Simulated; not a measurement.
**NH4Br (P-43m): band gap by G0W0 on PBE**

Wanted: the gap of NH4Br (P-43m) with a many-body correction, and the time that it takes.

Program: an electronic-structure code. Level of theory: PBE, then G0W0 on it, plane waves, PAW. Results are calculated unless marked as measured.

Report form: the programs' logs are mostly left out.

In doubt: masses and optical values from hybrid runs of this build are listed as unsure (in some of the runs), which bears on the screening that GW takes from such a start.

## Step 1: The structure

It takes space group P-43m (No. 215, cubic). Conventional cell: a = 4.000 Å, b = 4.000 Å, c = 4.000 Å, α = 90.00°, β = 90.00°, γ = 90.00°. H has 1 N at 1.03 Å nearest. Br has 4 H at 2.44 Å nearest. N has 4 H at 1.03 Å nearest. Farther neighbours and most contacts between anions are not listed.

Coordinates:

```cif
data_structure
_symmetry_space_group_name_H-M 'P 1'
_symmetry_Int_Tables_number 1
_cell_length_a 4.0000
_cell_length_b 4.0000
_cell_length_c 4.0000
_cell_angle_alpha 90.000
_cell_angle_beta 90.000
_cell_angle_gamma 90.000
_cell_volume 64.00
loop_
_atom_site_label
_atom_site_type_symbol
_atom_site_fract_x
_atom_site_fract_y
_atom_site_fract_z
_atom_site_occupancy
H1 H 0.14800 0.14800 0.14800 1
H2 H 0.14800 0.85200 0.85200 1
H3 H 0.85200 0.85200 0.14800 1
H4 H 0.85200 0.14800 0.85200 1
Br5 Br 0.50000 0.50000 0.50000 1
N6 N 0.00000 0.00000 0.00000 1
```

The cell and positions come from the Crystallography Open Database and are kept as given unless a step says otherwise. The default PAW set here is soft_2. Its files were made with PBE.

## Step 2: The PBE band structure

Levels along a band path and on the mesh show where this functional puts the band edges.

This step: DFT, PBE, plane waves, PAW.

Input file input.yaml:

```yaml
crystal:
  lattice:
    - [4.0, 0.0, 0.0]
    - [0.0, 4.0, 0.0]
    - [0.0, 0.0, 4.0]
  atoms:
    - { symbol: H, position: [0.148, 0.148, 0.148] }
    - { symbol: H, position: [0.148, 0.852, 0.852] }
    - { symbol: H, position: [0.852, 0.852, 0.148] }
    - { symbol: H, position: [0.852, 0.148, 0.852] }
    - { symbol: Br, position: [0.5, 0.5, 0.5] }
    - { symbol: "N", position: [0.0, 0.0, 0.0] }
kpoints:
  mp_grid: { grid: [6, 6, 6] }
  band_path:
    path:
      - [[0.0, 0.0, 0.0], [0.0, 0.5, 0.0], [0.5, 0.5, 0.0], [0.0, 0.0, 0.0], [0.5, 0.5, 0.5], [0.0, 0.5, 0.0]]
      - [[0.5, 0.5, 0.5], [0.5, 0.5, 0.0]]
    npoints: 10
hamiltonian:
  xc: pbe
scf:
  occupations: { method: fermi_dirac, width: 0.02 }
  n_extra_bands: 6
output:
  forces: true
  stress: true
  eigenvalues: true
  write_density: true
  write_potential: true
  elf: true
  volumetric_format: npy
```

The run is started by

```bash
> dft run input.yaml --threads 3 --pin off --max-ram 64512MiB --backend cuda --events-out ev --progress --plain --runs-dir out --devices 1 --max-vram 24GiB  # rebuilt from the run's record
```

The job ended after 8.2 s (1 × NVIDIA H100 80GB HBM3 (shared by 3 runs) with 3 threads of AMD EPYC 7R13 (Zen 3), shared host; peak memory 0.92 GiB; 2.8 s of CPU time).

This step gave:

- pressure: 3.304 GPa
- filled bands: 8
- gap: 4.223 eV
- valence top at: M
- conduction bottom at: Γ
- least direct gap: 4.308 eV

Over mesh and path the gap is 4.223 eV, from k = (0.500, 0.500, 0.000) to k = Γ. The least direct gap found is 4.308 eV, at k = Γ.

The electronic bands at the labelled points (eV, zero at the top of the highest nominally filled band; v1 is the highest filled band, c1 the lowest empty one):

```
    point     v4     v3     v2     v1    c1    c2    c3     c4
        Γ  -7.71  -0.09  -0.09  -0.09  4.22  6.97  6.97   9.76
  halfway  -7.67  -1.11  -0.14  -0.14  5.48  7.54  8.16   9.57
        X  -7.63  -1.86  -0.21  -0.21  7.07  8.18  8.99   9.52
  halfway  -7.57  -1.48  -0.68  -0.10  6.72  6.94  8.68   8.83
        M  -7.53  -1.06  -1.06   0.00  5.66  6.58  8.07   8.07
  halfway  -7.60  -1.13  -0.65  -0.12  6.03  7.73  8.79   9.03
        Γ  -7.71  -0.09  -0.09  -0.09  4.22  6.97  6.97   9.76
  halfway  -7.71  -0.91  -0.77  -0.77  6.85  8.06  8.37   8.37
        R  -7.92  -1.44  -1.44  -1.44  7.88  7.88  7.88  10.21
  halfway  -7.78  -1.35  -0.89  -0.59  6.67  7.69  8.17   8.76
        X  -7.63  -1.86  -0.21  -0.21  7.07  8.18  8.99   9.52
jump to R  -7.92  -1.44  -1.44  -1.44  7.88  7.88  7.88  10.21
  halfway  -7.73  -1.25  -1.25  -0.81  6.52  7.92  7.92   8.22
        M  -7.53  -1.06  -1.06   0.00  5.66  6.58  8.07   8.07
```

Electrostatic potential energy in the ac plane at fractional y = 0.148, with atoms of H within 0.2 Å of it. With pseudopotentials it is smooth inside the atoms' cores, unlike the true potential.

Values in eV, 14 rows by 14 columns, each cell a mean:
```
-16  -9   0   3   5   6   6   6   6   4   0 -13 -20 -18
 -5  -1   2   4   5   6   6   6   6   3  -4 -26 -31 -20
  1   3   4   5   6   6   6   6   6   4  -2 -21 -26 -13
  3   4   5   6   6   7   7   6   6   5   3  -2  -4   0
  5   5   6   6   7   7   7   6   6   6   5   4   3   4
  6   6   6   7   7   7   6   6   6   6   6   6   6   6
  6   6   6   6   7   6   6   6   6   6   6   6   6   6
  6   6   6   6   6   6   6   6   6   7   7   6   6   6
  5   5   4   5   6   6   6   6   7   7   7   6   6   6
  3   1  -1   1   4   6   6   7   7   7   6   6   5   5
 -1 -13 -20 -10   1   5   6   6   7   6   6   5   4   3
 -6 -24 -31 -20  -1   4   6   6   6   6   5   4   2   0
-15 -22 -24 -13   1   5   6   6   6   5   4   3  -1  -9
-22 -15  -6  -1   3   5   6   6   6   5   3   1  -5 -16
```
Columns run along a (4.0 Å; values clipped at the 3rd and 97th percentile), rows up along c (4.0 Å). Atoms in or near the plane, at fractional coordinates: H at (0.15, 0.15), H at (0.85, 0.85).

ELF in the ac plane at fractional y = 0.148, with atoms of H within 0.2 Å of it. It is the smooth field of the valence electrons, not physical close to the nuclei.

Ten even steps from '_' (0.01) to '@' (0.99), each cell a mean:
```
##**++--..________..**@@@@@@
##++--..__________..##@@@@@@
**--..________..__..==@@@@@@
--..______..::--::....==##**
________..--======::........
______..--==++++++==::______
______..--++****++==--..____
______..::==++**++==::______
________..--==++==--..______
--++++::....::----..______..
##@@@@##::__......______..--
%%@@@@@@++____________..--++
%%@@@@@@++__________..--++**
##%%%%##--__________--**####
```
Columns run along a (4.0 Å), rows up along c (4.0 Å). Atoms in or near the plane, at fractional coordinates: H at (0.15, 0.15), H at (0.85, 0.85).

## Step 3: G0W0 on the 4×4×4 mesh

G0W0 replaces the xc potential by a self-energy built once from the orbitals of the start. Levels are corrected in the window of bands that the input names, at points of the mesh.

This step: G0W0 on PBE, plane waves, PAW.

input.yaml, the sections that differ from step 2:

```yaml
kpoints:
  mp_grid: { grid: [4, 4, 4] }
scf:
  occupations: { method: fixed }
gw:
  n_empty_bands: 411
  ecut_chi: 200.0
  qp_bands: [v2, c2]
  qp_kpoints: band_edges
  screening: { model: contour_deformation }
# crystal, hamiltonian: as in step 2
# output: removed
```

Run time: 16 s. Hardware: 1 × NVIDIA H100 80GB HBM3 (shared by 3 runs) with 3 threads; peak memory 1.4 GiB.

This step gave:

* bands summed: 419
* RPA ε∞ on this mesh (eigenvalues): 2.906, 2.906, 2.906
* plane waves in the screening matrix: 437
* q-points in the mesh: 64
* G0W0 gap over the corrected points: 6.667 eV
* k of the valence top: 0, -0.5, -0.5
* k of the conduction bottom: 0, 0, 0
* starting gap on the mesh: 4.221 eV
* Z at the valence top: 0.7985
* Z at the conduction bottom: 0.8416
* least direct G0W0 gap over the corrected points: 6.747 eV

Over 7 of 10 irreducible mesh points the G0W0 gap is 6.667 eV, from k = (0.000, -0.500, -0.500) to k = Γ. The PBE gap of this run on the mesh is 4.221 eV. The two states that bound the G0W0 gap lie that far apart at the start, so the correction of the gap is 6.667 − 4.221 = +2.446 eV. The start of this run differs from the step before in mesh (6×6×6 and 4×4×4).

Labels follow the order of the start: v1 is the top filled band, c1 the lowest empty one; levels that stay degenerate share a row, the window can cut a multiplet, doubted levels are not marked in this list, bands outside the window were not corrected, and the list may be a part of the corrected levels. The levels before and after the correction (eV, zero at the valence-band top of each column):

```
           conduction bottom  valence top
Kohn-Sham               4.22         0.00
     G0W0               6.67         0.00
```

```
                      level  occupation  energy (eV)
Kohn-Sham           Γ v2-v1           2       -0.085
Kohn-Sham              Γ c1           0        4.221
Kohn-Sham              Γ c2           0        6.965
Kohn-Sham  (0 -0.5 -0.5) v2           2       -1.057
Kohn-Sham  (0 -0.5 -0.5) v1           2        0.000
Kohn-Sham  (0 -0.5 -0.5) c1           0        5.658
Kohn-Sham  (0 -0.5 -0.5) c2           0        6.577
     G0W0           Γ v2-v1           2       -0.080
     G0W0              Γ c1           0        6.667
     G0W0              Γ c2           0        9.194
     G0W0  (0 -0.5 -0.5) v2           2       -1.134
     G0W0  (0 -0.5 -0.5) v1           2        0.000
     G0W0  (0 -0.5 -0.5) c1           0        8.101
     G0W0  (0 -0.5 -0.5) c2           0        9.200
```

The parts of the quasiparticle energy for the two states that bound the G0W0 gap, in eV on the run's own scale (QP = start + Σx + Σc − Vxc, with Σc at the quasiparticle energy):

```
             edge                        k  band  start       Σx      Σc      Vxc      Z      QP
      valence top  (0.000, -0.500, -0.500)     8  1.176  −19.647   1.972  −15.911  0.798  −0.587
conduction bottom                        Γ     9  5.396   −6.328  −3.554  −10.566  0.842   6.080
```

## Step 4: Spin-orbit coupling in PBE

This run has two-component orbitals with spin-orbit coupling.

This step: DFT, PBE with spin-orbit coupling, plane waves, PAW.

input.yaml, the sections that differ from step 3:

```yaml
kpoints:
  mp_grid: { grid: [6, 6, 6] }
  band_path:
    path: [[0.0, 0.0, 0.0], [0.0, 0.5, 0.0], [0.5, 0.5, 0.0], [0.5, 0.5, 0.5]]
    npoints: 1
scf:
  occupations: { method: fixed }
  n_extra_bands: 12
magnetization:
  noncollinear: true
  spin_orbit: true
output:
  forces: true
  stress: true
  eigenvalues: true
# crystal, hamiltonian: as in step 3
# gw: removed
```

Elapsed: 6.3 s, on 1 × NVIDIA H100 80GB HBM3 (shared by 3 runs) with 3 threads; peak memory 0.95 GiB; 10 s of CPU time.

This step gave:

* pressure: 3.314 GPa
* gap: 4.149 eV
* valence top at: Γ
* conduction bottom at: Γ
* least direct gap: 4.149 eV

Over mesh and listed points the gap is 4.149 eV, direct, at k = Γ. PBE+SOC against PBE: 4.149 − 4.223 = −0.074 eV. Mesh, set of files and cutoff are the same, but the valence top lies at another k point, so this need not be the shift of one pair of states. The spin-orbit run sees mesh and listed points alone, so its gap is an upper bound: the coupling can move an edge off these points, the more so as this crystal has no centre of inversion, and the change over the zone, its sign included where it is small, is not known.

## Step 5: Side by side

Each gap is the least one over the points named; times are wall times on shared hosts, not benchmarks. A G0W0 time includes the run's own self-consistent start. Runs with listed points see these and the mesh alone, so an edge that moves elsewhere is missed. Rows marked * are further runs, not shown as steps, whose inputs differ from the G0W0 step on the same start in the columns given; solver thresholds can differ too. Symmetry makes (0.500, 0.500, 0.000) and (0.000, -0.500, -0.500) one point.

```
    level   mesh       files, cutoff    bands summed, screening                           points  gap (eV)              valence top  conduction bottom  least direct gap (eV)   time
      PBE  6×6×6  soft_2 PAW, 420 eV                          -                    mesh and path     4.223    (0.500, 0.500, 0.000)                  Γ                  4.308  8.2 s
  PBE+SOC  6×6×6  soft_2 PAW, 420 eV                          -           mesh and listed points     4.149                        Γ                  Γ                  4.149  6.3 s
G0W0@PBE*  4×4×4  soft_2 PAW, 420 eV                153, 100 eV  7 of 10 irreducible mesh points     6.508  (0.000, -0.500, -0.500)                  Γ                  6.585  9.9 s
 G0W0@PBE  4×4×4  soft_2 PAW, 420 eV                419, 200 eV  7 of 10 irreducible mesh points     6.667  (0.000, -0.500, -0.500)                  Γ                  6.747   16 s
G0W0@PBE*  4×4×4  soft_2 PAW, 420 eV  419, 200 eV, plasmon pole  7 of 10 irreducible mesh points     6.653  (0.000, -0.500, -0.500)                  Γ                  6.731    8 s
```

## Step 6: Outcome

| Property | Result |
| --- | --- |
| PBE gap over mesh and path | 4.223 eV, from k = (0.500, 0.500, 0.000) to k = Γ |
| G0W0@PBE gap over 7 of 10 irreducible mesh points | 6.667 eV, from k = (0.000, -0.500, -0.500) to k = Γ |
| PBE+SOC gap over mesh and listed points | 4.149 eV |
| GW settings | 4×4×4 mesh, 411 empty bands, screening to 200 eV |
| known limits | finite bands, screening cutoff and k mesh; no spin-orbit coupling in G0W0 |

Over 7 of 10 irreducible mesh points the G0W0 gap is 6.667 eV, from k = (0.000, -0.500, -0.500) to k = Γ. The PBE gap of this run on the mesh is 4.221 eV. The two states that bound the G0W0 gap lie that far apart at the start, so the correction of the gap is 6.667 − 4.221 = +2.446 eV. The valence state moves by −0.587 − 1.176 = −1.763 eV and the conduction state by 6.080 − 5.396 = +0.684 eV, on the run's own scale; with 153 bands the edge states move by −1.485 and +0.803 eV, so the split between the edges depends on the bands and cutoff. Both edges that PBE shows over mesh and path lie at k points where levels were corrected. Levels at other points were not corrected, so a lower G0W0 gap elsewhere in the zone is not ruled out. From 153 bands and 100 eV to 419 bands and 200 eV the gap moves by 6.667 − 6.508 = +0.159 eV; bands and screening cutoff rise together, so their parts are not told apart. Two runs can't test a law of convergence, so the limit is not known. With the plasmon pole model in place of the contour deformation model and all else as in the G0W0@PBE row with 419 bands, the gap differs by 6.653 − 6.667 = −0.014 eV. G0W0 on other starts in this series, not shown as steps and not all at these settings: 7.222 eV on HSE06 (4×4×4, soft_2 PAW, 419 bands, 200 eV) and 6.492 eV on LDA (4×4×4, soft_2 PAW, 419 bands, 200 eV). PBE+SOC against PBE: 4.149 − 4.223 = −0.074 eV. Mesh, set of files and cutoff are the same, but the valence top lies at another k point, so this need not be the shift of one pair of states. The spin-orbit run sees mesh and listed points alone, so its gap is an upper bound: the coupling can move an edge off these points, the more so as this crystal has no centre of inversion, and the change over the zone, its sign included where it is small, is not known. What spin-orbit coupling does to the G0W0 levels was not computed, so no sum with the G0W0 gap is formed. The G0W0 runs are scalar-relativistic. No pair of G0W0 runs that differ in the mesh alone is shown (4×4×4 is a supercell whose nearest images lie 16 Å apart), so the error from the mesh is not known here. G0W0 is shown with one set of atomic data (soft_2 PAW), so the error from the files is not known here.

[Paths, hosts, dates, memory and timing lines, banners, echoed tables and standing remarks are left out of the program output.]

[Logs are printed without paths, hosts, clocks, repeated set-up lines and the standing remarks that a program may print on its own settings, such as how far it seeks lower states.]

[Runs of the session that timed out or met a known fault of the program may be left out.]

[Cells called generated may have been cut or substituted from an entry of the Crystallography Open Database or the Materials Project.]

[Hosts, paths, dates, database ids (printed as entryN), source tags and the programs' standing remarks are cut or masked in the printed files.]

[Where an RPA ε∞ is given, it is that of the G0W0 mesh and is not shown converged in it. Names of k-points follow the symmetry that the program found, which can be lower than the space group named. Band edges on a path are those of the sampled points; other points can move an edge, and change direct to indirect where valleys lie close.]

[Hybrid gaps are those of their k-mesh and are not shown converged in it.]
